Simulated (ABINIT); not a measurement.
# TlBr (Pm-3m): G0W0 with ABINIT, start to end, part 3 of 3

Wanted: ground state, empty states, screening and self-energy for TlBr (Pm-3m).

ABINIT 10.8.3; PBE and many-body steps on it, plane waves. Known limits of the many-body steps: not at the basis limit; no spin-orbit coupling; coarse k mesh.

So far. Step 4 (Empty states on the mesh, 4×4×4 mesh, 274 bands): On this mesh the gap is 1.862 eV. Step 5 (Screening, 4×4×4 mesh, 266 bands, screening to 209.5 eV): Local fields lower ε∞ by 14 %. On a Γ-centred mesh this coarse the value itself is usually too large, while a short band sum pulls it down.

## 6. Self-energy, 4×4×4 mesh, 266 bands, screening to 209.5 eV

The self-energy is evaluated for the states that the input lists, and the levels follow from it, in one-shot runs by the linearised quasiparticle equation.

This step: G0W0 on PBE, plane waves, norm-conserving pseudopotentials.

run.abi

```
acell 3*1.0 Angstrom
rprim 
  3.980000000000 0.000000000000 0.000000000000
  0.000000000000 3.980000000000 0.000000000000
  0.000000000000 0.000000000000 3.980000000000
ntypat 2
znucl 81 35
natom 2
typat 1 2
xred 
  0.000000000000 0.000000000000 0.000000000000
  0.500000000000 0.500000000000 0.500000000000
pp_dirpath "pseudos"
pseudos "Tl.upf, Br.upf"
ecut 34
ngkpt 4 4 4
nshiftk 1
shiftk 0 0 0
kptopt 1
chksymbreak 0
istwfk *1
occopt 1
irdwfk 1
optdriver 4
nband 266
gwcalctyp 0
ecutsigx 34
symsigma 1
nkptgw 2
kptgw 
  0.5000000000 0.0000000000 0.0000000000
  0.0000000000 0.0000000000 0.0000000000
bdgw 
  17 22
  17 21
ecuteps 7.7
irdscr 1
ppmodel 1
indata_prefix "in"
outdata_prefix "out"
tmpdata_prefix "tmp"
```

Run with:

```
> OMP_NUM_THREADS=1 mpirun -n 8 abinit run.abi > log
```

Numbers of over 12 decimals in the logs are rounded to 6 here.

Output:

```text
.Version 10.8.3 of ABINIT. v10.8.2 released Aug 2026.

 Symmetries : space group Pm -3 m (#221); Bravais cP (primitive cubic)
[... echo of the input left out ...]
== DATASET  1 ==================================================================
-   mpi_nproc: 8, omp_nthreads: 1 (-1 if OMP is not activated)

--- !DatasetInfo
iteration_state: {dtset: 1, }
dimensions: {natom: 2, nkpt: 10, mband: 266, nsppol: 1, nspinor: 1, nspden: 1, mpw: 4068, }
cutoff_energies: {ecut:  34.0, pawecutdg:  -1.0, }
electrons: {nelect:   3.80000000E+01, charge:   0.00000000E+00, occopt:   1.00000000E+00, tsmear:   1.00000000E-02, }

 SIGMA: Calculation of the GW corrections

 Based on a program developped by R.W. Godby, V. Olevano, G. Onida, and L. Reining.
 Incorporated in ABINIT by V. Olevano, G.-M. Rignanese, and M. Torrent.
.Using double precision arithmetic ; gwpc =  8

[... cell and pseudopotentials left out ...]
--------------------------------------------------------------------------------

 ==== K-mesh for the wavefunctions ====
 Number of points in the irreducible wedge :    10
[... list of points left out ...]
 Together with 48 symmetry operations and time-reversal symmetry
 yields    64 points in the full Brillouin Zone.

 ==== Q-mesh for screening function ====
 Number of points in the irreducible wedge :    10
[... list of points left out ...]
 Together with 48 symmetry operations and time-reversal symmetry
 yields    64 points in the full Brillouin Zone.

 vcoul_init : cutoff-mode = AUXILIARY_FUNCTION
 q-points for optical limit:   1
     1)      0.000010    0.000020    0.000030
 setmesh: FFT mesh size selected  =    40x   40x   40
          total number of points  =        64000

 Number of electrons calculated from density =   38.0000; Expected =   38.0000
 average of density, n =  0.089318
 r_s =    1.3878
 omega_plasma =   28.8287 [eV]

 === KS Band Gaps ===
  >>>> For spin  1
   Minimum direct gap =   1.8625 [eV], located at k-point      :   0.5000  0.0000  0.0000
   Fundamental gap    =   1.8625 [eV], Top of valence bands at :   0.5000  0.0000  0.0000
                                       Bottom of conduction at :   0.5000  0.0000  0.0000
 SIGMA fundamental parameters:
 PLASMON POLE MODEL  1
 number of plane-waves for SigmaX                 3959
 number of plane-waves for SigmaC and W            461
 number of plane-waves for wavefunctions          3959
 number of bands                                   266
 number of independent spin polarizations            1
 number of spinorial components                      1
 number of k-points in IBZ                          10
 number of q-points in IBZ                          10
 number of symmetry operations                      48
 number of k-points in BZ                           64
 number of q-points in BZ                           64
 number of frequencies for dSigma/dE                 9
 frequency step for dSigma/dE [eV]                0.25
 number of omega for Sigma on real axis              0
 max omega for Sigma on real axis  [eV]           0.00
 zcut for avoiding poles [eV]                     0.10

 EPSILON^-1 parameters (SCR file):
 dimension of the eps^-1 matrix on file            461
 dimension of the eps^-1 matrix used               461
 number of plane-waves for wavefunctions          3959
 number of bands                                   266
 number of q-points in IBZ                          10
 number of frequencies                               2
 number of real frequencies                          1
 number of imag frequencies                          1

 matrix elements of self-energy operator (all in [eV])

 Perturbative Calculation

--- !SelfEnergy_ee
iteration_state: {dtset: 1, }
kpoint     : [   0.500,    0.000,    0.000, ]
spin       : 1
KS_gap     :    1.862
QP_gap     :    3.515
Delta_QP_KS:    1.652
data: !SigmaeeData |
     Band     E0 <VxcDFT>   SigX SigC(E0)      Z dSigC/dE  Sig(E)    E-E0       E
       17   3.024 -14.779 -19.802   2.566   0.794  -0.259 -16.731  -1.952   1.072
       18   3.024 -14.779 -19.802   2.566   0.794  -0.259 -16.731  -1.952   1.072
       19   3.826 -14.940 -18.381   1.426   0.807  -0.240 -16.566  -1.626   2.200
       20   5.688  -9.447  -6.169  -3.247   0.832  -0.202  -9.421   0.026   5.715
       21   9.598 -10.016  -5.523  -3.966   0.824  -0.214  -9.582   0.434  10.032
       22   9.598 -10.016  -5.523  -3.966   0.824  -0.214  -9.582   0.434  10.032

--- !SelfEnergy_ee
iteration_state: {dtset: 1, }
kpoint     : [   0.000,    0.000,    0.000, ]
spin       : 1
KS_gap     :    8.321
QP_gap     :   10.397
Delta_QP_KS:    2.076
data: !SigmaeeData |
     Band     E0 <VxcDFT>   SigX SigC(E0)      Z dSigC/dE  Sig(E)    E-E0       E
       17   2.525 -13.885 -18.874   2.593   0.793  -0.261 -15.785  -1.900   0.625
       18   2.525 -13.885 -18.874   2.593   0.793  -0.261 -15.785  -1.900   0.625
       19   2.525 -13.885 -18.874   2.593   0.793  -0.261 -15.785  -1.900   0.625
       20  10.846  -8.544  -4.214  -4.117   0.827  -0.209  -8.368   0.176  11.022
       21  10.846  -8.544  -4.214  -4.117   0.827  -0.209  -8.368   0.176  11.022

== END DATASET(S) ==============================================================
================================================================================

 -outvars: echo values of variables after computation  --------
           etotal      0.0000000000E+00
            nband         266
             nkpt          10
          spgroup         221
 [... the other variables as echoed above ...]

 Calculation completed.
```

The job ended after 56 s (8 MPI ranks of AMD EPYC 7B13 (Zen 3), shared host; peak memory 3.1 GiB; 7.4 min of CPU time).

Numbers from this step:

| Quantity | Value |
| --- | --- |
| G0W0 gap on the points computed | 3.515 eV |
| starting gap on the mesh | 1.862 eV |
| k of the valence top | 0.5, 0, 0 |
| k of the conduction bottom | 0.5, 0, 0 |
| Z at the valence top | 0.807 |
| Z at the conduction bottom | 0.832 |
| least direct G0W0 gap on the computed points | 3.515 eV |

The gap on the mesh goes from 1.86 eV to 3.51 eV, a correction of +1.65 eV.

Limits: finite bands, cutoff and mesh; no spin-orbit coupling; coarse k mesh. v1 is the top filled band, c1 the lowest empty one. Levels before and after the correction, in eV, zero at the valence-band top of each column:

```tsv
	conduction bottom	valence top
Kohn-Sham	1.86	0.00
G0W0	3.52	0.00
```

```tsv
	level	energy (eV)
Kohn-Sham	(0.5 0 0) v3-v2	-0.802
Kohn-Sham	(0.5 0 0) v1	0.000
Kohn-Sham	(0.5 0 0) c1	1.862
Kohn-Sham	(0.5 0 0) c2-c3	5.772
G0W0	(0.5 0 0) v3-v2	-1.128
G0W0	(0.5 0 0) v1	0.000
G0W0	(0.5 0 0) c1	3.515
G0W0	(0.5 0 0) c2-c3	7.832
```

## 7. Where the time went

Times are wall times on 8 MPI ranks of AMD EPYC 7B13 (Zen 3), shared host, good to a factor of about two.

```tsv
step	time	share	memory (GiB)
ground state	12 s	5 %	0.6
bands along the symmetry lines	12 s	5 %	0.62
empty states on the mesh	66 s	26 %	7.5
screening	1.9 min	43 %	2.9
self-energy	56 s	22 %	3.1
```

## 8. Results

| Property | Result |
| --- | --- |
| PBE gap | 1.86 eV, direct |
| G0W0 gap on the mesh | 3.51 eV |
| GW settings | 4×4×4 mesh, 266 bands, screening to 209.5 eV, Godby-Needs plasmon pole |
| known limits | not at the basis limit; no spin-orbit coupling; coarse k mesh |

What this shows: G0W0 moves the gap on the mesh from 1.86 eV to 3.51 eV (+1.65 eV), with Z of 0.81 and 0.83 at the edges. Local fields lower the RPA ε∞ on this mesh from 7.55 to 6.53; a Γ-centred mesh this coarse tends to raise both, most where the direct gap is narrow, while a short band sum lowers them. Only 2 of the mesh's irreducible points were corrected, so a valley elsewhere could overtake. The dearest step here is «screening». Bands and cutoff are finite, so the gap is not at the basis limit. The miss can reach some tenths of an eV and take either sign; the mesh is an error of its own. In the G0W0 run levels were corrected at 2 k points alone, so a gap called «on the mesh» is the least over those, and an edge elsewhere would be missed. The 4×4×4 mesh is coarse for this cell, which bears on the long-range parts of exchange and screening. Where an edge is built on 6p states of lead, bismuth or thallium, scalar-relativistic gaps usually stand too wide, by a few tenths to over one eV. The many-body steps are scalar-relativistic: spin-orbit coupling is not in them.

[Paths, hosts, dates, memory and timing lines, banners, echoed tables and standing remarks are left out of the program output.]

[Logs are printed without paths, hosts, clocks, repeated set-up lines and the standing remarks that a program may print on its own settings, such as how far it seeks lower states.]

[Runs of the session that timed out or met a known fault of the program may be left out.]

[Hosts, paths, dates, database ids (printed as entryN), source tags and the programs' standing remarks are cut or masked in the printed files.]

[G0W0 gaps are taken among the corrected bands and points alone; a level outside them can change the order at an edge.]

[Where the unnamed code stands beside ABINIT at settings called matched, ABINIT's density can come from a denser mesh and the files from another edition; pairs whose starting gaps differed by over 0.03 eV were left out, so agreement reads better than it is.]
